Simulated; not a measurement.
# Site preference of a vacancy of Si in amorphous Si0.9Ge0.1 (71 atoms)

Aim: make a vacancy of Si at several sites of amorphous Si0.9Ge0.1 (71 atoms), relax each, and compare their energies.

Calculated with an electronic-structure code; Kohn-Sham DFT, revPBE, PAW (set soft_2), plane waves.

## 1. Starting point

The cell holds 71 atoms: 64 Si and 7 Ge. Cell: a = 11.462 Å, b = 11.462 Å, c = 11.462 Å, α = 90.0°, β = 90.0°, γ = 90.0°. 71 atoms (64 Si, 7 Ge) placed at random at 2.54 g/cm³, melted at 3500 K for 10 ps at fixed volume with the Tersoff potential (Tersoff, Phys. Rev. B 39, 5566 (1989)). Quenched from 3500 K to 300 K at 100 K/ps and fixed volume, held 5 ps.

What the set-up can't give: The quench rate of 100 K/ps far exceeds what a furnace or splat quench reaches, so expect more defects and frozen-in strain than in a real sample. The network of bonds at the start is that of the classical potential that made the cell, and needn't be the one that DFT or experiment would give. Only the Γ point is sampled, in a cell whose shortest periodic width is 11 Å.

## 2. Single point at the start

The forces at the start show how far the geometry lies from a minimum of this functional.

input.yaml reads:

```yaml
crystal:
  lattice:
    - [11.4616, 0.0, 0.0]
    - [0.0, 11.4616, 0.0]
    - [0.0, 0.0, 11.4616]
  atoms:
    - { symbol: Si, position: [0.02413, 0.66637, 0.88462] }
    - { symbol: Si, position: [0.488, 0.76185, 0.5122] }
    - { symbol: Si, position: [0.06681, 0.3376, 0.22424] }
    - { symbol: Si, position: [0.59847, 0.56246, 0.91641] }
    - { symbol: Si, position: [0.74813, 0.54738, 0.51892] }
    - { symbol: Si, position: [0.50182, 0.79284, 0.11775] }
    - { symbol: Si, position: [0.58356, 0.97429, 0.04151] }
    - { symbol: Si, position: [0.32502, 0.61986, 0.48732] }
    - { symbol: Si, position: [0.26723, 0.47708, 0.99737] }
    - { symbol: Si, position: [0.48601, 0.50874, 0.26478] }
    - { symbol: Si, position: [0.90057, 0.92195, 0.64656] }
    - { symbol: Si, position: [0.25348, 0.24321, 0.2428] }
    - { symbol: Si, position: [0.19792, 0.09512, 0.08873] }
    - { symbol: Si, position: [0.05341, 0.1305, 0.43326] }
    - { symbol: Si, position: [0.6916, 0.24231, 0.92965] }
    - { symbol: Si, position: [0.8128, 0.83435, 0.17186] }
    - { symbol: Si, position: [0.43303, 0.21406, 0.50356] }
    - { symbol: Si, position: [0.5795, 0.4439, 0.43808] }
    - { symbol: Si, position: [0.1329, 0.93996, 0.41804] }
    - { symbol: Si, position: [0.50971, 0.25565, 0.01926] }
    - { symbol: Si, position: [0.95361, 0.125, 0.61986] }
    - { symbol: Si, position: [0.11538, 0.94209, 0.82281] }
    - { symbol: Si, position: [0.04635, 0.20769, 0.97777] }
    - { symbol: Si, position: [0.85556, 0.16008, 0.04111] }
    - { symbol: Si, position: [0.28996, 0.60323, 0.28233] }
    - { symbol: Si, position: [0.33812, 0.36042, 0.74148] }
    - { symbol: Si, position: [0.79985, 0.9594, 0.00419] }
    - { symbol: Si, position: [0.61146, 0.60331, 0.12818] }
    - { symbol: Si, position: [0.90804, 0.62165, 0.37989] }
    - { symbol: Si, position: [0.31869, 0.92636, 0.31788] }
    - { symbol: Si, position: [0.39949, 0.11684, 0.30732] }
    - { symbol: Si, position: [0.09366, 0.51606, 0.33021] }
    - { symbol: Si, position: [0.40291, 0.42493, 0.54759] }
    - { symbol: Si, position: [0.50974, 0.84914, 0.32957] }
    - { symbol: Si, position: [0.07499, 0.40776, 0.02847] }
    - { symbol: Si, position: [0.46764, 0.09262, 0.66808] }
    - { symbol: Si, position: [0.7593, 0.43876, 0.90052] }
    - { symbol: Si, position: [0.91229, 0.53365, 0.00612] }
    - { symbol: Si, position: [0.08934, 0.15295, 0.78315] }
    - { symbol: Si, position: [0.75948, 0.94806, 0.79657] }
    - { symbol: Si, position: [0.80118, 0.43956, 0.69748] }
    - { symbol: Si, position: [0.72097, 0.13683, 0.32526] }
    - { symbol: Si, position: [0.4397, 0.42503, 0.89832] }
    - { symbol: Si, position: [0.03262, 0.61541, 0.56443] }
    - { symbol: Si, position: [0.56229, 0.12713, 0.1906] }
    - { symbol: Si, position: [0.17421, 0.45536, 0.52194] }
    - { symbol: Si, position: [0.45833, 0.74059, 0.91165] }
    - { symbol: Si, position: [0.38011, 0.07026, 0.97502] }
    - { symbol: Si, position: [0.05592, 0.78681, 0.69039] }
    - { symbol: Si, position: [0.66688, 0.71968, 0.58959] }
    - { symbol: Si, position: [0.28739, 0.7777, 0.17053] }
    - { symbol: Si, position: [0.81574, 0.61433, 0.17835] }
    - { symbol: Si, position: [0.22566, 0.25435, 0.45835] }
    - { symbol: Si, position: [0.11467, 0.90183, 0.15317] }
    - { symbol: Si, position: [0.12996, 0.36173, 0.73074] }
    - { symbol: Si, position: [0.66969, 0.12026, 0.74723] }
    - { symbol: Si, position: [0.22115, 0.80427, 0.56489] }
    - { symbol: Si, position: [0.31216, 0.16279, 0.79408] }
    - { symbol: Si, position: [0.78488, 0.24162, 0.63516] }
    - { symbol: Si, position: [0.64734, 0.24966, 0.47364] }
    - { symbol: Si, position: [0.99266, 0.50774, 0.73119] }
    - { symbol: Si, position: [0.82649, 0.81668, 0.48369] }
    - { symbol: Si, position: [0.98631, 0.83012, 0.30818] }
    - { symbol: Si, position: [0.6553, 0.7524, 0.79731] }
    - { symbol: Ge, position: [0.39022, 0.89566, 0.65502] }
    - { symbol: Ge, position: [0.2324, 0.68851, 0.97519] }
    - { symbol: Ge, position: [0.99556, 0.86913, 0.97766] }
    - { symbol: Ge, position: [0.31004, 0.88157, 0.86225] }
    - { symbol: Ge, position: [0.91511, 0.18644, 0.2588] }
    - { symbol: Ge, position: [0.38195, 0.36698, 0.15006] }
    - { symbol: Ge, position: [0.70972, 0.92377, 0.34] }
kpoints:
  mp_grid: { grid: [1, 1, 1] }
hamiltonian:
  xc: revpbe
scf:
  occupations: { method: fermi_dirac, width: 0.025 }
output:
  forces: true
```

Started as:

```sh
dft run input.yaml --threads 4 --pin off --max-ram 8192MiB --backend cpu --events-out ev --progress --plain --runs-dir out
```

Numbers of over 12 decimals in the logs are rounded to 6 here.

Log:

```text
[...]
Pseudopotentials: kind: paw
Pseudopotential: Si, paw, valence charge 4, recommended cutoff 420 eV (normal), Si.paw
Pseudopotential: Ge, paw, valence charge 14, recommended cutoff 420 eV (normal), Ge.paw
[... 5 lines on functional and potentials left out ...]
Crystal: 71 atoms, lattice volume = 1505.691 Å³
Basis set: ecut = 420 eV, 29423 PW (Γ), exchange–correlation on 160×160×160 points (8 copies of the dense FFT grid, shifted against one another)
Bands: 248, of which v1, the nominal top of the filled ones, is band 177 counted from 1 (176 counted from 0)
Symmetry: 1 space group operations
Space group: P1 (ITA 1), of the structure as read, at distance tolerance 1.1e-4 Å
k-points: 1
[... 7 lines on functional and potentials left out ...]
Initial density: superposition of atomic densities (neutral atoms: chi_scale 0, normalization atom), corrected by the library's trained network
Initial wavefunctions: pseudopotential atomic-orbital guess
[...]
SCF iter   1: F=—  HF=-70898.619623 eV  |F-HF|=—  |Δ(HF+E_count)|=         —  Δρ=5.00e-3  dr2=1.14e0  ethr=1.77e-3  ⟨swp⟩=6.0  Hψ=1089  notcnv=0  defer=28
preconditioner: auto → LDOS  [insulator: Δε(μ)=0.075 eV  Ē_g=7.329 eV  σ=0.025 eV  W_gap=0.64  n_scr=250 (ndim 8)  ℏωp=16.1 eV  f_vac=0.011  D(μ)=25.24/eV (n_scr^D=146)  ε∞_Penn≈5.8  β→1.0]
SCF iter   2: F=—  HF=-70898.498283 eV  |F-HF|=—  |Δ(HF+E_count)|=   1.21e-1  Δρ=2.23e-3  dr2=2.10e-1  ethr=3.22e-4  ⟨swp⟩=4.0  Hψ=489  notcnv=0  defer=54
SCF iter   3: F=—  HF=-70898.466326 eV  |F-HF|=—  |Δ(HF+E_count)|=   3.20e-2  Δρ=8.00e-4  dr2=3.51e-2  ethr=5.94e-5  ⟨swp⟩=3.0  Hψ=396  notcnv=0  defer=11
automatic band count: iteration 3 solves 205 bands in place of 248: the levels show a gap, and the empty bands left out lie too high to hold charge; the band table lists the bands solved (type scf.n_extra_bands for more)
SCF iter   4: F=—  HF=-70898.461523 eV  |F-HF|=—  |Δ(HF+E_count)|=   4.80e-3  Δρ=2.79e-4  dr2=3.92e-3  ethr=9.92e-6  ⟨swp⟩=4.0  Hψ=575  notcnv=0  defer=54
automatic band count: iteration 4 solves 248 bands in place of 205: the levels no longer show a gap clear of their residuals, so the SCF keeps every band
SCF iter   5: F=—  HF=-70898.461328 eV  |F-HF|=—  |Δ(HF+E_count)|=   1.95e-4  Δρ=1.10e-4  dr2=5.20e-4  ethr=1.11e-6  ⟨swp⟩=2.0  Hψ=458  notcnv=0  defer=54
SCF iter   6: F=—  HF=-70898.461293 eV  |F-HF|=—  |Δ(HF+E_count)|=   3.44e-5  Δρ=3.96e-5  dr2=5.75e-5  ethr=1.47e-7  ⟨swp⟩=2.0  Hψ=372  notcnv=0  defer=54
SCF iter   7: F=—  HF=-70898.461275 eV  |F-HF|=—  |Δ(HF+E_count)|=   1.83e-5  Δρ=1.55e-5  dr2=8.57e-6  ethr=1.62e-8  ⟨swp⟩=2.0  Hψ=372  notcnv=0  defer=54
SCF iter   8: F=—  HF=-70898.461275 eV  |F-HF|=—  |Δ(HF+E_count)|=   1.84e-7  Δρ=5.37e-6  dr2=9.28e-7  ethr=2.42e-9  ⟨swp⟩=2.0  Hψ=372  notcnv=0  defer=54
SCF iter   9: F=—  HF=-70898.461275 eV  |F-HF|=—  |Δ(HF+E_count)|=   9.41e-8  Δρ=1.95e-6  dr2=1.48e-7  ethr=2.62e-10  ⟨swp⟩=2.0  Hψ=372  notcnv=0  defer=54
SCF iter  10: F=-70898.461275 eV  HF=-70898.461275 eV  |F-HF|=1.74e-8  |Δ(HF+E_count)|=   7.84e-9  Δρ=8.08e-7  dr2=2.79e-8  ethr=2.82e-11  ⟨swp⟩=4.0  Hψ=690  notcnv=0
SCF 1 converged in 10 iterations: F = -70898.461275 eV  dr2 = 2.79e-8
[...]
SCF converged after 10 iterations
Free energy (F): -70898.461275 eV
Harris-Foulkes:  -70898.461275 eV  (|F-HF|=1.74e-8)
Internal energy: -70898.395985 eV  (E = F + TS)
E sigma→0 (E₀):  -70898.428630 eV
Entropy (-TS):   -0.065290 eV (-0.920 meV/atom)
Fermi energy:    6.242009 eV
--- Per-component energies (eV) ---
[...]
Σ components = -70898.461275   (vs F -70898.461275, Δ=0.00e0)
--- Forces (eV/Å), atoms counted from 1 ---
  atom   1  Si     0.15572715     0.18323451    -0.37089859
  atom   2  Si    -0.40846276    -0.36625512     0.02098255
  atom   3  Si    -0.09625010     0.78863503     0.06098867
  atom   4  Si    -0.58148584     0.31064708     0.56385073
[...]
atom  71  Ge     0.08199073    -0.21130883    -0.30333063
  max |Σ_I F_I| component: 2.79e-5 eV/Å
```

Run time: 11 s. Hardware: 4 threads of Arm Neoverse V1, shared host; peak memory 1.5 GiB.

In the SCF lines HF is the Harris–Foulkes energy and dr2 the Hartree energy of the density residual, in eV; the loop may stop once dr2 is under the threshold and the program's other checks hold. Hψ counts applications of the Hamiltonian.

The r.m.s. force at the start is 0.46 eV/Å.

## 3. Relaxation

The atoms are relaxed in the fixed cell, aiming at the force tolerance of the input.

input.yaml reads:

```yaml
crystal:
  lattice:
    - [11.4616, 0.0, 0.0]
    - [0.0, 11.4616, 0.0]
    - [0.0, 0.0, 11.4616]
  atoms:
    [... the 71 atom lines of step 2 ...]
kpoints:
  mp_grid: { grid: [1, 1, 1] }
hamiltonian:
  xc: revpbe
scf:
  occupations: { method: fermi_dirac, width: 0.025 }
output:
  forces: true
relax:
  f_tol: 0.05
  max_steps: 120
```

Log:

```text
[...]
Crystal: 71 atoms, lattice volume = 1505.691 Å³
Basis set: ecut = 420 eV, 29423 PW (Γ), exchange–correlation on 160×160×160 points (8 copies of the dense FFT grid, shifted against one another)
Bands: 248, of which v1, the nominal top of the filled ones, is band 177 counted from 1 (176 counted from 0)
Symmetry: 1 space group operations
[...]
k-points: 1
[...]
SCF iter   1: F=—  HF=-70898.619621 eV  |F-HF|=—  |Δ(HF+E_count)|=         —  Δρ=5.00e-3  dr2=1.14e0  ethr=1.77e-3  ⟨swp⟩=6.0  Hψ=1089  notcnv=0  defer=28
[...]
SCF iter   5: F=—  HF=-70898.461312 eV  |F-HF|=—  |Δ(HF+E_count)|=   1.83e-4  Δρ=1.09e-4  dr2=5.16e-4  ethr=1.09e-6  ⟨swp⟩=2.0  Hψ=367  notcnv=0  defer=54
SCF iter   6: F=-70898.461240 eV  HF=-70898.461277 eV  |F-HF|=3.66e-5  |Δ(HF+E_count)|=   3.54e-5  Δρ=3.94e-5  dr2=5.90e-5  ethr=1.77e-8  ⟨swp⟩=3.0  Hψ=833  notcnv=0
SCF 1 converged in 6 iterations: F = -70898.461240 eV  dr2 = 5.90e-5
[...]
relax step   1: F+E_penalty+E_count = -70898.46124041 eV  Δ(F+E_penalty+E_count) = +0.000e0 eV  max|allowed force component| = 1.659e0 eV/Å  Δτ_max = 0.0000 Å  (6 SCF iters, dr2 threshold 6.25e-5 eV, accepted)
[...]
relax step   2: F+E_penalty+E_count = -70901.14513706 eV  Δ(F+E_penalty+E_count) = -2.684e0 eV  max|allowed force component| = 8.957e-1 eV/Å  Δτ_max = 0.1973 Å  (6 SCF iters, dr2 threshold 1.00e-4 eV, accepted)
[...]
relax step   3: F+E_penalty+E_count = -70902.04868939 eV  Δ(F+E_penalty+E_count) = -9.036e-1 eV  max|allowed force component| = 5.039e-1 eV/Å  Δτ_max = 0.1981 Å  (7 SCF iters, dr2 threshold 5.01e-5 eV, accepted)
relax step   4: F+E_penalty+E_count = -70902.58976091 eV  Δ(F+E_penalty+E_count) = -5.411e-1 eV  max|allowed force component| = 4.162e-1 eV/Å  Δτ_max = 0.2000 Å  (6 SCF iters, dr2 threshold 7.40e-5 eV, accepted)
relax step   5: F+E_penalty+E_count = -70902.96795993 eV  Δ(F+E_penalty+E_count) = -3.782e-1 eV  max|allowed force component| = 3.207e-1 eV/Å  Δτ_max = 0.1950 Å  (7 SCF iters, dr2 threshold 5.48e-5 eV, accepted)
relax step   6: F+E_penalty+E_count = -70903.16438355 eV  Δ(F+E_penalty+E_count) = -1.964e-1 eV  max|allowed force component| = 6.831e-1 eV/Å  Δτ_max = 0.1673 Å  (6 SCF iters, dr2 threshold 6.10e-5 eV, accepted)
relax step   7: F+E_penalty+E_count = -70903.39028147 eV  Δ(F+E_penalty+E_count) = -2.259e-1 eV  max|allowed force component| = 4.860e-1 eV/Å  Δτ_max = 0.0939 Å  (5 SCF iters, dr2 threshold 1.00e-4 eV, accepted)
relax step   8: F+E_penalty+E_count = -70903.64349197 eV  Δ(F+E_penalty+E_count) = -2.532e-1 eV  max|allowed force component| = 2.745e-1 eV/Å  Δτ_max = 0.1946 Å  (6 SCF iters, dr2 threshold 1.00e-4 eV, accepted)
relax step   9: F+E_penalty+E_count = -70903.79169445 eV  Δ(F+E_penalty+E_count) = -1.482e-1 eV  max|allowed force component| = 4.204e-1 eV/Å  Δτ_max = 0.1949 Å  (7 SCF iters, dr2 threshold 2.40e-5 eV, accepted)
relax step  10: F+E_penalty+E_count = -70903.87005542 eV  Δ(F+E_penalty+E_count) = -7.836e-2 eV  max|allowed force component| = 7.155e-1 eV/Å  Δτ_max = 0.1932 Å  (6 SCF iters, dr2 threshold 5.64e-5 eV, accepted)
relax step  11: F+E_penalty+E_count = -70903.98459205 eV  Δ(F+E_penalty+E_count) = -1.145e-1 eV  max|allowed force component| = 1.073e-1 eV/Å  Δτ_max = 0.0934 Å  (5 SCF iters, dr2 threshold 1.00e-4 eV, accepted)
relax step  12: F+E_penalty+E_count = -70904.02437272 eV  Δ(F+E_penalty+E_count) = -3.978e-2 eV  max|allowed force component| = 8.036e-2 eV/Å  Δτ_max = 0.0871 Å  (9 SCF iters, accepted)
relax step  13: F+E_penalty+E_count = -70904.05699558 eV  Δ(F+E_penalty+E_count) = -3.262e-2 eV  max|allowed force component| = 1.749e-1 eV/Å  Δτ_max = 0.1178 Å  (10 SCF iters, accepted)
relax step  14: F+E_penalty+E_count = -70904.12921975 eV  Δ(F+E_penalty+E_count) = -7.222e-2 eV  max|allowed force component| = 4.241e-1 eV/Å  Δτ_max = 0.1678 Å  (7 SCF iters, dr2 threshold 1.71e-5 eV, accepted)
relax step  15: F+E_penalty+E_count = -70904.33784375 eV  Δ(F+E_penalty+E_count) = -2.086e-1 eV  max|allowed force component| = 3.097e-1 eV/Å  Δτ_max = 0.1941 Å  (5 SCF iters, dr2 threshold 1.00e-4 eV, accepted)
relax step  16: F+E_penalty+E_count = -70904.59195441 eV  Δ(F+E_penalty+E_count) = -2.541e-1 eV  max|allowed force component| = 5.204e-1 eV/Å  Δτ_max = 0.1900 Å  (6 SCF iters, dr2 threshold 5.12e-5 eV, accepted)
relax step  17: F+E_penalty+E_count = -70904.90174070 eV  Δ(F+E_penalty+E_count) = -3.098e-1 eV  max|allowed force component| = 6.827e-1 eV/Å  Δτ_max = 0.1949 Å  (6 SCF iters, dr2 threshold 1.00e-4 eV, accepted)
relax step  18: F+E_penalty+E_count = -70905.20790017 eV  Δ(F+E_penalty+E_count) = -3.062e-1 eV  max|allowed force component| = 3.864e-1 eV/Å  Δτ_max = 0.1945 Å  (6 SCF iters, dr2 threshold 1.00e-4 eV, accepted)
relax step  19: F+E_penalty+E_count = -70905.48027529 eV  Δ(F+E_penalty+E_count) = -2.724e-1 eV  max|allowed force component| = 7.668e-1 eV/Å  Δτ_max = 0.1956 Å  (6 SCF iters, dr2 threshold 4.79e-5 eV, accepted)
relax step  20: F+E_penalty+E_count = -70905.70918791 eV  Δ(F+E_penalty+E_count) = -2.289e-1 eV  max|allowed force component| = 2.917e-1 eV/Å  Δτ_max = 0.2000 Å  (6 SCF iters, dr2 threshold 1.00e-4 eV, accepted)
relax step  21: F+E_penalty+E_count = -70905.83571046 eV  Δ(F+E_penalty+E_count) = -1.265e-1 eV  max|allowed force component| = 2.684e-1 eV/Å  Δτ_max = 0.1949 Å  (7 SCF iters, dr2 threshold 1.23e-5 eV, accepted)
relax step  22: F+E_penalty+E_count = -70905.92128781 eV  Δ(F+E_penalty+E_count) = -8.558e-2 eV  max|allowed force component| = 1.644e-1 eV/Å  Δτ_max = 0.1943 Å  (6 SCF iters, dr2 threshold 1.04e-5 eV, accepted)
relax step  23: F+E_penalty+E_count = -70905.98111944 eV  Δ(F+E_penalty+E_count) = -5.983e-2 eV  max|allowed force component| = 1.111e-1 eV/Å  Δτ_max = 0.1951 Å  (6 SCF iters, dr2 threshold 1.01e-5 eV, accepted)
relax step  24: F+E_penalty+E_count = -70906.00247524 eV  Δ(F+E_penalty+E_count) = -2.136e-2 eV  max|allowed force component| = 1.210e-1 eV/Å  Δτ_max = 0.1610 Å  (7 SCF iters, dr2 threshold 4.63e-6 eV, accepted)
relax step  25: F+E_penalty+E_count = -70906.01781511 eV  Δ(F+E_penalty+E_count) = -1.534e-2 eV  max|allowed force component| = 5.521e-2 eV/Å  Δτ_max = 0.0392 Å  (5 SCF iters, dr2 threshold 6.68e-6 eV, accepted)
relax step  26: F+E_penalty+E_count = -70906.02430549 eV  Δ(F+E_penalty+E_count) = -6.490e-3 eV  max|allowed force component| = 5.121e-2 eV/Å  Δτ_max = 0.0214 Å  (8 SCF iters, accepted)
relax step  27: F+E_penalty+E_count = -70906.02827759 eV  Δ(F+E_penalty+E_count) = -3.972e-3 eV  max|allowed force component| = 2.790e-2 eV/Å  Δτ_max = 0.0230 Å  (7 SCF iters, accepted)
relax step  28: F+E_penalty+E_count = -70906.03266732 eV  Δ(F+E_penalty+E_count) = -4.390e-3 eV  max|allowed force component| = 3.283e-2 eV/Å  Δτ_max = 0.0535 Å  (8 SCF iters, accepted)
relax step  29: F+E_penalty+E_count = -70906.03966174 eV  Δ(F+E_penalty+E_count) = -6.994e-3 eV  max|allowed force component| = 5.797e-2 eV/Å  Δτ_max = 0.1027 Å  (9 SCF iters, accepted)
relax step  30: F+E_penalty+E_count = -70906.04516040 eV  Δ(F+E_penalty+E_count) = -5.499e-3 eV  max|allowed force component| = 1.437e-1 eV/Å  Δτ_max = 0.0943 Å  (7 SCF iters, dr2 threshold 3.36e-6 eV, accepted)
[...]
relax step  45: F+E_penalty+E_count = -70906.40778944 eV  Δ(F+E_penalty+E_count) = +3.678e-2 eV  max|allowed force component| = 1.090e0 eV/Å  Δτ_max = 0.1948 Å  (6 SCF iters, dr2 threshold 1.00e-4 eV, rejected (line search))
relax step  46: F+E_penalty+E_count = -70906.49576182 eV  Δ(F+E_penalty+E_count) = -5.119e-2 eV  max|allowed force component| = 3.447e-1 eV/Å  Δτ_max = 0.0974 Å  (9 SCF iters, accepted)
[...]
relax step  49: F+E_penalty+E_count = -70906.56116464 eV  Δ(F+E_penalty+E_count) = -8.407e-3 eV  max|allowed force component| = 5.085e-2 eV/Å  Δτ_max = 0.0392 Å  (8 SCF iters, accepted)
relax step  50: F+E_penalty+E_count = -70906.58350411 eV  Δ(F+E_penalty+E_count) = -2.234e-2 eV  max|allowed force component| = 1.377e-1 eV/Å  Δτ_max = 0.1950 Å  (9 SCF iters, accepted)
[...]
relax step  56: F+E_penalty+E_count = -70907.43739188 eV  Δ(F+E_penalty+E_count) = -1.491e-1 eV  max|allowed force component| = 2.306e-1 eV/Å  Δτ_max = 0.2000 Å  (6 SCF iters, dr2 threshold 8.13e-5 eV, accepted)
relax step  57: F+E_penalty+E_count = -70907.47811144 eV  Δ(F+E_penalty+E_count) = -4.072e-2 eV  max|allowed force component| = 3.688e-1 eV/Å  Δτ_max = 0.1241 Å  (6 SCF iters, dr2 threshold 2.58e-5 eV, accepted)
relax step  58: F+E_penalty+E_count = -70907.53375945 eV  Δ(F+E_penalty+E_count) = -5.565e-2 eV  max|allowed force component| = 1.023e-1 eV/Å  Δτ_max = 0.0768 Å  (5 SCF iters, dr2 threshold 6.60e-5 eV, accepted)
relax step  59: F+E_penalty+E_count = -70907.58560496 eV  Δ(F+E_penalty+E_count) = -5.185e-2 eV  max|allowed force component| = 2.233e-1 eV/Å  Δτ_max = 0.1271 Å  (9 SCF iters, accepted)
relax step  60: F+E_penalty+E_count = -70907.74399019 eV  Δ(F+E_penalty+E_count) = -1.584e-1 eV  max|allowed force component| = 5.119e-1 eV/Å  Δτ_max = 0.1950 Å  (7 SCF iters, dr2 threshold 3.84e-6 eV, accepted)
relax step  61: F+E_penalty+E_count = -70907.89697747 eV  Δ(F+E_penalty+E_count) = -1.530e-1 eV  max|allowed force component| = 3.089e-1 eV/Å  Δτ_max = 0.2000 Å  (6 SCF iters, dr2 threshold 1.00e-4 eV, accepted)
relax step  62: F+E_penalty+E_count = -70907.93284200 eV  Δ(F+E_penalty+E_count) = -3.586e-2 eV  max|allowed force component| = 5.885e-1 eV/Å  Δτ_max = 0.1308 Å  (5 SCF iters, dr2 threshold 3.47e-5 eV, accepted)
relax step  63: F+E_penalty+E_count = -70907.99113946 eV  Δ(F+E_penalty+E_count) = -5.830e-2 eV  max|allowed force component| = 1.902e-1 eV/Å  Δτ_max = 0.0786 Å  (5 SCF iters, dr2 threshold 1.00e-4 eV, accepted)
relax step  64: F+E_penalty+E_count = -70908.00641244 eV  Δ(F+E_penalty+E_count) = -1.527e-2 eV  max|allowed force component| = 9.159e-2 eV/Å  Δτ_max = 0.0390 Å  (6 SCF iters, dr2 threshold 3.78e-6 eV, accepted)
[...]
relax step  65: F+E_penalty+E_count = -70908.01505533 eV  Δ(F+E_penalty+E_count) = -8.643e-3 eV  max|allowed force component| = 4.097e-2 eV/Å  Δτ_max = 0.0459 Å  (8 SCF iters, accepted)
SCF converged after 8 iterations
Free energy (F): -70908.015055 eV
[...]
Internal energy: -70908.014199 eV  (E = F + TS)
E sigma→0 (E₀):  -70908.014627 eV
Entropy (-TS):   -0.000856 eV (-0.012 meV/atom)
Fermi energy:    6.360253 eV
[...]
Σ components = -70908.015055   (vs F -70908.015055, Δ=0.00e0)
--- Forces (eV/Å), atoms counted from 1 ---
  atom   1  Si    -0.01121845     0.01230344    -0.00742279
  atom   2  Si    -0.01155055     0.00379570     0.00732477
  atom   3  Si    -0.00359298     0.00148223    -0.00923058
  atom   4  Si    -0.00685666     0.00084053    -0.00029165
[...]
atom  71  Ge    -0.00758820    -0.00814175     0.00300259
  max |Σ_I F_I| component: 3.03e-5 eV/Å
--- Relaxed structure (65 steps of the walk, 64 accepted, 0 SCFs on fresh bases) ---
  F+E_penalty+E_count = -70908.01505533 eV   max|allowed force component| = 4.097e-2 eV/Å
  atoms:
    - { symbol: Si, position: [0.019809, 0.633255, 0.847663] }
    - { symbol: Si, position: [0.468254, 0.775140, 0.505148] }
    - { symbol: Si, position: [0.043044, 0.352843, 0.225574] }
    - { symbol: Si, position: [0.567229, 0.562960, 0.942752] }
[...]
- { symbol: Ge, position: [0.706179, 0.936607, 0.331120] }
```

The job ended after 6.6 min (4 threads; peak memory 1.5 GiB).

The relaxation converged after 65 steps, 9.55 eV below its start, with a largest force component of 0.041 eV/Å.

(Continued in part 2 of 4.)

[Logs are printed without paths, hosts, clocks, repeated set-up lines and the standing remarks that a program may print on its own settings, such as how far it seeks lower states.]

[Hosts, paths, dates, database ids (printed as entryN), source tags and the programs' standing remarks are cut or masked in the printed files.]
